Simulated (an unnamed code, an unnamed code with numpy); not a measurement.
## GaP: Seebeck coefficient, 600 K against p-type doping, fitted and tested on a withheld row

System: GaP, 1 Ga and 1 P in the cell, space group F-43m. Cell as run: a = 3.810, b = 3.810, c = 3.810 Å, angles 60.0, 60.0, 60.0°, 2 atoms. From the study “Carriers in GaP”.

Method: DFT LDA, scalar-relativistic, plane waves, norm-conserving pseudopotentials (unnamed code). Settings shared by all rows: cutoff 1088.46 eV. The valence top is 3-fold degenerate, so holes have several branches whose masses depend on direction. Spin–orbit coupling, left out here, would split a branch off, which lowers the hole density of states and the p-type Seebeck coefficient. At 300 K and 1e18 cm⁻³ the holes give a Lorenz number of 2.25e-8 V²/K², against 1.86e-8 for one parabolic band: non-parabolic or further bands raise it, and so does an edge that the interpolation resolves poorly, so the value is rough. Semilocal functionals usually give gaps that are too small, and light masses that are too light along with them. Spin–orbit coupling is left out, which can shift and split bands of the heavier elements.

Boltzmann transport in rigid bands with a constant relaxation time, without phonon drag. Mean of the diagonal.

Results; the value marked ? is withheld:

```tsv
p-type doping (cm⁻³)	Seebeck coefficient, 600 K (μV/K)
1.000e17	832.3
1.000e18	?
3.000e18	539.3
1.000e19	436.0
3.000e19	342.4
1.000e20	241.7
3.000e20	153.8
1.000e21	76.7
```

Q: What Seebeck coefficient, 600 K should the row at p-type doping = 1.000e18 cm⁻³ hold? Fit a suitable law to the other rows.

**Law.** For a non-degenerate semiconductor the Seebeck coefficient moves by (k/e) ln 10 = 198 μV/K for each decade of carriers, a straight line in log10 n. Only rows with |S| over 200 μV/K (a picked bound, near the onset of degeneracy) and past any maximum of |S| are used. In symbols, S = c0 + c1 log10 n, with Seebeck coefficient, 600 K in μV/K.

**Fit.** Least squares on 5 rows: the means are 18.7908 for log10 n and 478.34 for the value; the sums about the means are Sxx = 5.28223 and Sxy = -1041.29. So c1 = Sxy/Sxx = -197.13 and c0 = 478.34 − c1 × 18.7908 = 4182.57.

```tsv
p-type doping (cm⁻³)	log10 n	computed	fit	computed − fit
1.000e17	17	832.3	831.36	0.94
3.000e18	18.477	539.3	540.20	-0.90
1.000e19	19	436.0	437.10	-1.10
3.000e19	19.477	342.4	343.07	-0.67
1.000e20	20	241.7	239.97	1.73
```

The slope is -197 μV/K a decade, 99 % of the non-degenerate 198.

**Prediction.** At p-type doping = 1.000e18 cm⁻³, log10 n = 18, so the law predicts 634.23 μV/K. The computed value is 633.9 μV/K, 0.33 below the prediction (0.1 % of it). The row lies between fitted rows, so this is an interpolation. The miss is smaller than the rms residual of the fit, 1.13.

Wall times in the study that this comes from, which may hold more runs than are used here (unnamed code, LDA, GaP, 2 atoms, cutoff 1088.5 eV), all on 4 threads of Intel Xeon at 2.50GHz (Skylake/Cascade Lake), shared host:

| run | k-mesh | dense mesh | runs | wall time |
| --- | --- | --- | --- | --- |
| SCF | 6×6×6 | – | 1 | 2.7 s |
| cell relaxation | 8×8×8 | – | 2 | 13 to 23 s each |
| SCF, dense-mesh levels and bands, from a saved state | 8×8×8 | 16×16×16 | 1 | 16 s |
| SCF and states at listed k-points, from a saved state | 8×8×8 | – | 3 | 5 to 19 s each |

Each time is that of one step. Some steps read the files of earlier runs, which need not all be listed here.

[Launcher and loader lines and one remark on files are left out of these logs.]

[Logs are printed without paths, hosts, clocks, repeated set-up lines and the standing remarks that a program may print on its own settings, such as how far it seeks lower states.]

[Hosts, paths, dates, database ids (printed as entryN), source tags and the programs' standing remarks are cut or masked in the printed files.]
